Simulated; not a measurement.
# Monolayer Tl2S: surface electronic structure, part 3 of 4

How far below the vacuum do the levels of monolayer Tl2S lie, and where along the normal do they sit?

DFT, PBEsol, plane-wave PAW, default files, scalar-relativistic (the session's first sound run).

So far, ionisation potential, upper face (eV): step 3 (relaxing the atoms) 4.80.

## (4) Layer-resolved bands, DOS and potential (continued)

From the valence-band maximum. Table of planar mean, electrostatic potential by z:

z (Å), planar mean, electrostatic potential (eV) and a bar from the least value:
```
      0.0       4.79 ##############################
      0.5       4.80 ##############################
      1.0       4.81 ##############################
      1.5       4.81 ##############################
      2.0       4.81 ##############################
      2.5       4.81 ##############################
      3.0       4.81 ##############################
      3.5       4.81 ##############################
      4.0       4.81 ##############################
      4.5       4.80 ##############################
      5.0       4.75 ##############################
      5.5       4.57 #############################
      6.0       3.93 ############################
      6.5       1.29 ######################
      7.0      -5.43 ######
      7.5      -7.74 
      8.0      -4.94 #######
      8.5      -0.84 ################
      9.0      -2.15 #############
      9.5      -1.73 ##############
     10.0      -1.92 ##############
     10.5      -6.27 ####
     11.0      -7.59 
     11.5      -3.22 ###########
     12.0       2.65 #########################
     12.5       4.20 #############################
     13.0       4.61 ##############################
     13.5       4.72 ##############################
     14.0       4.75 ##############################
     14.5       4.76 ##############################
     15.0       4.76 ##############################
     15.5       4.76 ##############################
     16.0       4.76 ##############################
     16.5       4.76 ##############################
     17.0       4.76 ##############################
     17.5       4.76 ##############################
     18.0       4.78 ##############################
```

The intensity has structure finer than the step of the table below, so its rows give means over 0.5 eV, whole bins alone (the curve runs from -14.0 to 1.47 eV). Peaks (eV: height): S K-beta -5.23: 24.9, -1.03: 100.0; S K-beta, E along x -5.13: 28.0, -1.03: 124; S K-beta, E along y -5.13: 28.0, -1.03: 124; S K-beta, E along z -2.23: 66.2, -0.23: 95.3; S L2,3 -11.93: 99.7, -9.53: 27.5.

Shapes are the site's partial DOS without matrix elements, which overweights lines from ligand s bands. The intensity by emission energy less the core level's binding energy, zero at the valence-band maximum; means over each step; values in % of the unpolarised maximum:

```csv
emission energy less the core level's binding energy (eV),S K-beta,"S K-beta, E along x","S K-beta, E along y","S K-beta, E along z","S L2,3"
-13.5,0.419,0.414,0.414,0.429,5.85
-13.0,0.504,0.498,0.498,0.516,13.0
-12.5,0.635,0.628,0.628,0.650,41.3
-12.0,0.845,0.831,0.831,0.874,90.4
-11.5,1.24,1.20,1.20,1.31,52.6
-11.0,2.19,2.09,2.09,2.39,16.8
-10.5,4.08,3.95,3.95,4.33,10.2
-10.0,4.51,4.59,4.59,4.37,15.6
-9.5,2.92,3.04,3.04,2.69,25.6
-9.0,1.98,2.00,2.00,1.94,13.1
-8.5,1.78,1.72,1.72,1.90,4.15
-8.0,2.01,1.86,1.86,2.30,2.16
-7.5,2.67,2.34,2.34,3.34,1.47
-7.0,4.31,3.41,3.41,6.12,1.19
-6.5,8.39,6.08,6.08,13.0,1.26
-6.0,15.2,12.9,12.9,19.7,2.47
-5.5,22.7,23.8,23.8,20.5,5.45
-5.0,24.2,27.4,27.4,18.0,9.17
-4.5,21.1,23.1,23.1,16.9,11.6
-4.0,15.4,15.8,15.8,14.5,6.00
-3.5,11.8,11.0,11.0,13.5,1.57
-3.0,17.0,13.1,13.1,24.9,0.632
-2.5,35.6,25.4,25.4,55.9,0.612
-2.0,50.0,46.5,46.5,57.1,0.610
-1.5,75.5,91.3,91.3,44.0,0.639
-1.0,97.7,119,119,54.6,0.800
-0.5,86.0,85.9,85.9,86.4,1.28
0.0,54.2,42.6,42.6,77.4,0.594
0.5,19.6,15.5,15.5,27.9,0.172
1.0,8.30,7.37,7.37,10.2,0.136
```

Window up to 5.5 eV. Shell moments, by row:

```csv
element,shell,occupied states an atom,centre of occupied part (eV),rms width of occupied part (eV),centre up to the window's top (eV),rms width up to the window's top (eV)
Tl,6s,1.748,-4.183,2.362,-3.433,3.206
Tl,6p,1.112,-3.654,4.007,1.647,4.008
Tl,5d,9.983,-10.1,0.6986,-10.08,0.844
S,3s,1.692,-10.69,2.431,-8.886,5.181
S,3p,4.55,-2.112,2.187,-1.214,2.98
```

The spectra weight each projected shell by its atomic cross section (Dirac–Hartree–Slater) and angular factor, for unpolarised light with the analyser at 60° from the beam. Broadening, on top of any smearing of the DOS itself: a Gaussian of 0.6 eV and a Lorentzian of 0.1 eV plus 0.05 times the binding energy (full widths), Fermi edge at 300 K. Each atom is damped by exp[−depth/(λ cos θ)], θ = 60° from the normal, λ from the universal curve. Curves are cut 10 eV under the photon energy, above any shell that the free atom's threshold puts out of reach, or at the lower edge of the window: 9.1 eV at 21.2 eV, 14.1 eV at 150 eV, 14.1 eV at 1486.7 eV and 14.1 eV at 8047.8 eV. Dipole terms alone, which is rough above 3 keV; no background, satellites or final-state effects.

How the area divides among the shells (%):

```csv
shell,21.2 eV,150 eV,1486.7 eV,8047.8 eV
Tl 6s,10.6,2.4,2.2,6.5
Tl 6p,17.5,0.6,0.6,1.6
Tl 5d,0.0,66.9,93.1,89.5
S 3s,0.0,7.9,2.5,2.1
S 3p,72.0,22.2,1.6,0.3
```

Regions along c: top from 10.6 to 14.9 Å, middle from 8.6 to 9.8 Å, bottom from 3.4 to 7.8 Å. The top region's edge passes close to a layer, so the weights are only a guide.

States with weight above 0.08 nearest the zero at K of the zone, within the window kept, -6.4 to 6.0 eV (levels that the program groups as degenerate share a row):

```csv
E (eV),"weight, total","weight, top","weight, middle","weight, bottom"
-1.60,1.00,0.24,0.33,0.21
-1.54,1.00,0.19,0.32,0.22
-1.52,1.00,0.19,0.32,0.21
-1.00,1.00,0.06,0.64,0.03
-0.99,1.00,0.07,0.54,0.10
-0.98,1.00,0.09,0.52,0.11
-0.61,1.00,0.20,0.26,0.25
-0.45,1.00,0.23,0.28,0.19
-0.41,1.00,0.22,0.28,0.20
2.66,1.00,0.29,0.22,0.27
```

States with weight above 0.08 nearest the zero at Γ of the zone, within the window kept, -6.4 to 6.0 eV (levels that the program groups as degenerate share a row):

```csv
E (eV),"weight, total","weight, top","weight, middle","weight, bottom"
-2.16,1.00,0.13,0.23,0.16
-2.12,1.00,0.17,0.26,0.17
-1.38,2.00,0.46,0.68,0.34
-1.16,2.00,0.38,0.54,0.60
-0.17,2.00,0.21,1.20,0.12
-0.15,1.00,0.24,0.24,0.24
2.35,1.00,0.23,0.25,0.27
2.63,1.00,0.44,0.10,0.30
2.66,1.00,0.30,0.11,0.45
2.86,2.00,1.10,0.28,0.29
```

States with weight above 0.08 nearest the zero at M of the zone, within the window kept, -6.4 to 6.0 eV (levels that the program groups as degenerate share a row):

```csv
E (eV),"weight, total","weight, top","weight, middle","weight, bottom"
-2.59,1.00,0.16,0.28,0.17
-1.44,1.00,0.09,0.55,0.06
-1.41,1.00,0.10,0.49,0.10
-1.27,1.00,0.21,0.43,0.17
-1.20,1.00,0.11,0.54,0.11
-1.07,1.00,0.11,0.42,0.22
-0.33,1.00,0.15,0.28,0.25
-0.15,1.00,0.24,0.27,0.14
-0.08,1.00,0.28,0.29,0.28
1.38,1.00,0.33,0.10,0.35
```

The largest force component on a free atom is 0.033 eV/Å, a little over the usual target of 0.03 eV/Å.

## (5) With spin–orbit coupling

This step: DFT, PBEsol, plane-wave PAW, default files, with spin-orbit coupling.

Spin–orbit coupling splits and shifts levels of heavy atoms, so the bands are solved again with spinors.

input.yaml reads:

```yaml
crystal:
  lattice:
    - [6.7405651906, 0.0, 0.0]
    - [-3.3702825953, 5.8375006909, 0.0]
    - [0.0, 0.0, 18.3319344682]
  atoms:
    - { symbol: Tl, position: [0.9589906594, 0.6315257956, 0.5939230845] }
    - { symbol: Tl, position: [0.3684742044, 0.3274648638, 0.5939230845] }
    - { symbol: Tl, position: [0.6725351362, 0.0410093406, 0.5939230845] }
    - { symbol: S, position: [0.3333333333, 0.6666666667, 0.5146947124] }
    - { symbol: S, position: [0.0, 0.0, 0.509444622] }
    - { symbol: S, position: [0.6666666667, 0.3333333333, 0.4753301455] }
    - { symbol: Tl, position: [0.6612984806, 0.7047527274, 0.4057580789] }
    - { symbol: Tl, position: [0.2952472726, 0.9565457532, 0.4057580789] }
    - { symbol: Tl, position: [0.0434542468, 0.3387015194, 0.4057580789] }
kpoints:
  mp_grid: { grid: [6, 6, 1] }
  band_path:
    path:
      - [0.3333333333333, 0.3333333333333, 0.0]
      - [0.0, 0.0, 0.0]
      - [0.5, 0.0, 0.0]
      - [0.3333333333333, 0.3333333333333, 0.0]
    npoints: 20
scf:
  occupations: { method: fermi_dirac, width: 0.02 }
  n_extra_bands: 32
hamiltonian:
  xc: pbesol
  pseudopotentials: { kind: paw_fr }
output:
  forces: true
  write_potential: true
  volumetric_format: []
  fatbands: true
efield:
  axis: 3
  dipole_correction: true
magnetization:
  noncollinear: true
  spin_orbit: true
```

On the command line:

```sh
> dft run input.yaml --threads 4 --pin off --max-ram 8192MiB --backend cpu --events-out ev --progress --plain --runs-dir out
```

Numbers of over 12 decimals in the logs are rounded to 6 here.

The program printed:

```text
[...]
non-collinear run that drives no moment, with spin-orbit: no starting moment large enough to seed its density (crystal.atoms[].spin), no starting occupations that ask for one, no magnetisation constraint and no magnetic field, so the semilocal B_xc is pinned to zero
Crystal: 9 atoms, lattice volume = 721.326 Å³
Basis set: ecut = 420 eV, 14113 PW (Γ), exchange–correlation on 96×96×250 points (8 copies of the dense FFT grid, shifted against one another)
Bands: 128, of which v1, the nominal top of the filled ones, is band 96 counted from 1 (95 counted from 0)
Symmetry: 3 space group operations + 3 with time reversal
[...]
k-points: 8 of 36 (time reversal used)
Projection manifold: j_resolved (fully-relativistic pseudo-atomic orbitals)
[...]
SCF iter   1: F=—  HF=-70642.370304 eV  |F-HF|=—  |Δ(HF+E_count)|=         —  Δρ=1.81e-2  dr2=7.96e0  dr2_m=0.00e0 (ungated)  ethr=3.10e-3  |M|=0.00e0 ∫|m|=0.00e0 μB  |m|>n=0.0e0 m-floor=0.0e0 τ_xc=0.0e0  β_m=0.30  p=-0.000 e·Å  D=-4.98e-9 V/Å  ΔV_dip=0.00 eV  dr2_dipole=8.18e-5  V_vac-E_F(+/−)=5.75/5.75 eV  ⟨swp⟩=6.2  Hψ=5097  notcnv=0  defer=69
[...]
spin=Noncollinear: Resta preconditioning applied to the charge; magnetization (m_x, m_y, m_z) channels mix plain (no charge-response kernel on spin).
SCF iter   2: F=—  HF=-70640.604788 eV  |F-HF|=—  |Δ(HF+E_count)|=    1.77e0  Δρ=8.41e-3  dr2=1.08e0  dr2_m=0.00e0 (ungated)  ethr=3.10e-3  |M|=0.00e0 ∫|m|=0.00e0 μB  |m|>n=0.0e0 m-floor=0.0e0 τ_xc=0.0e0  β_m=0.38  p=0.004 e·Å  D=1.06e-3 V/Å  ΔV_dip=-0.02 eV  dr2_dipole=9.39e-6  V_vac-E_F(+/−)=5.00/5.02 eV  ⟨swp⟩=2.0  Hψ=1366  notcnv=0  defer=218
[...]
SCF iter  10: F=-70640.360765 eV  HF=-70640.360765 eV  |F-HF|=1.17e-8  |Δ(HF+E_count)|=   1.61e-7  Δρ=1.88e-6  dr2=3.14e-8  dr2_m=0.00e0 (ungated)  ethr=1.04e-10  |M|=0.00e0 ∫|m|=0.00e0 μB  |m|>n=0.0e0 m-floor=0.0e0 τ_xc=0.0e0  p=0.011 e·Å  D=2.84e-3 V/Å  ΔV_dip=-0.05 eV  dr2_dipole=1.21e-10  V_vac-E_F(+/−)=4.22/4.27 eV  ⟨swp⟩=25.1  Hψ=10004  notcnv=0
SCF 1 converged in 10 iterations: F = -70640.360765 eV  dr2 = 3.14e-8
[...]
SCF converged after 10 iterations
Magnetization: |M| = 0.0000 μB,  M = (+0.0000, +0.0000, +0.0000) μB
Absolute magnetization: 0.0000 μB (∫|m|)
  site 0: m = (+0.0000, +0.0000, +0.0000) μB, |m| = 0.0000 μB  (R = 1.16 Å)
  site 1: m = (+0.0000, +0.0000, +0.0000) μB, |m| = 0.0000 μB  (R = 1.16 Å)
  site 2: m = (+0.0000, +0.0000, +0.0000) μB, |m| = 0.0000 μB  (R = 1.16 Å)
  site 3: m = (+0.0000, +0.0000, +0.0000) μB, |m| = 0.0000 μB  (R = 1.16 Å)
  site 4: m = (+0.0000, +0.0000, +0.0000) μB, |m| = 0.0000 μB  (R = 1.16 Å)
  site 5: m = (+0.0000, +0.0000, +0.0000) μB, |m| = 0.0000 μB  (R = 1.17 Å)
  site 6: m = (+0.0000, +0.0000, +0.0000) μB, |m| = 0.0000 μB  (R = 1.17 Å)
  site 7: m = (+0.0000, +0.0000, +0.0000) μB, |m| = 0.0000 μB  (R = 1.17 Å)
  site 8: m = (+0.0000, +0.0000, +0.0000) μB, |m| = 0.0000 μB  (R = 1.17 Å)
Free energy (F): -70640.360765 eV
[...]
Internal energy: -70640.360765 eV  (E = F + TS)
E sigma→0 (E₀):  -70640.360765 eV
Fermi energy:    -0.077228 eV
Dipole field:    D = 0.002828 V/Å  (p = 0.011272 e·Å, saw-weighted, corrected)
Work function:   Φ+ = 4.2162 eV   Φ− = 4.2681 eV
[...]
--- Forces (eV/Å), atoms counted from 1 ---
  atom   1  Tl     0.00182263    -0.00133534    -0.01577945
  atom   2  Tl     0.00024512     0.00224611    -0.01577945
  atom   3  Tl    -0.00206775    -0.00091077    -0.01577945
  atom   4  S      0.00000000    -0.00000000     0.00665008
  atom   5  S      0.00000000    -0.00000000     0.00334733
  atom   6  S     -0.00000000    -0.00000000    -0.00826473
  atom   7  Tl     0.00552271    -0.01294515     0.01518842
  atom   8  Tl     0.00844948     0.01125538     0.01518842
  atom   9  Tl    -0.01397219     0.00168977     0.01518842
  max |Σ_I F_I| component: 4.04e-5 eV/Å
--- Band table (eV; the first three rows and the last of 8) ---
  k-point 0: bands = [... 92 lower, -0.8718, -0.8718, -0.8135, -0.8135, 1.4930, 1.4930, 1.7848, 1.7848, ... 28 higher]
  k-point 1: bands = [... 92 lower, -1.0199, -1.0158, -0.8003, -0.7914, 1.2194, 1.2572, 1.2965, 1.3299, ... 28 higher]
  k-point 2: bands = [... 92 lower, -0.8751, -0.8735, -0.7505, -0.7370, 0.7996, 0.8111, 1.4570, 1.4722, ... 28 higher]
  k-point 7: bands = [... 92 lower, -1.1632, -1.1498, -1.1140, -1.0958, 1.6268, 1.6373, 1.6565, 1.7147, ... 28 higher]
```

Run time: 14 min. Hardware: 4 threads of Arm Neoverse V2, shared host; peak memory 7.3 GiB; 57 min of CPU time.

Numbers from this step:

| Property | Result |
| --- | --- |
| free energy | -70640.3608 eV |
| Fermi energy | -0.07723 eV |
| gap on the k-mesh | 1.230 eV |
| gap on the path | 1.220 eV |
| least direct gap on the path | 1.299 eV |
| valence top on path | 0.0093 eV |
| ionisation potential, upper face | 4.837 eV |
| upper vacuum level less the lowest empty level (Kohn–Sham affinity) | 3.608 eV |
| ionisation potential, lower face | 4.889 eV |

Electronic bands along the path, in eV, zero at the valence-band maximum; v1 is the highest filled band, c1 the lowest empty one:

```csv
point,v4,v3,v2,v1,c1,c2,c3,c4
K,-0.47,-0.45,-0.42,-0.40,2.33,2.34,2.35,2.41
halfway,-0.45,-0.43,-0.01,0.00,1.86,1.88,1.91,1.92
Γ,-0.17,-0.17,-0.12,-0.12,2.19,2.19,2.48,2.48
halfway,-0.31,-0.30,-0.06,-0.05,1.73,1.74,1.95,1.96
M,-0.17,-0.17,-0.07,-0.07,1.23,1.23,2.75,2.75
halfway,-0.29,-0.27,-0.25,-0.24,1.66,1.66,2.53,2.59
K,-0.47,-0.45,-0.42,-0.40,2.33,2.34,2.35,2.41
```

The two runs compared:

```csv
quantity,this run,base run,difference
"ionisation potential, upper face (eV)",4.8372,4.7624,0.0748
upper vacuum level less the lowest empty level (Kohn–Sham affinity) (eV),3.6076,3.3842,0.223
gap on the k-mesh (eV),1.2296,1.3782,-0.149
```

One result that differs is the gap on the k-mesh, 1.23 eV against 1.38 eV.

(Part 3 of 4 ends here.)

[Logs are printed without paths, hosts, clocks, repeated set-up lines and the standing remarks that a program may print on its own settings, such as how far it seeks lower states.]

[Hosts, paths, dates, database ids (printed as entryN), source tags and the programs' standing remarks are cut or masked in the printed files.]

[Maps of the electrostatic potential energy from the program leave out the sawtooth potential of an applied field or a dipole correction, so their vacuum need not be flat; work functions include it.]
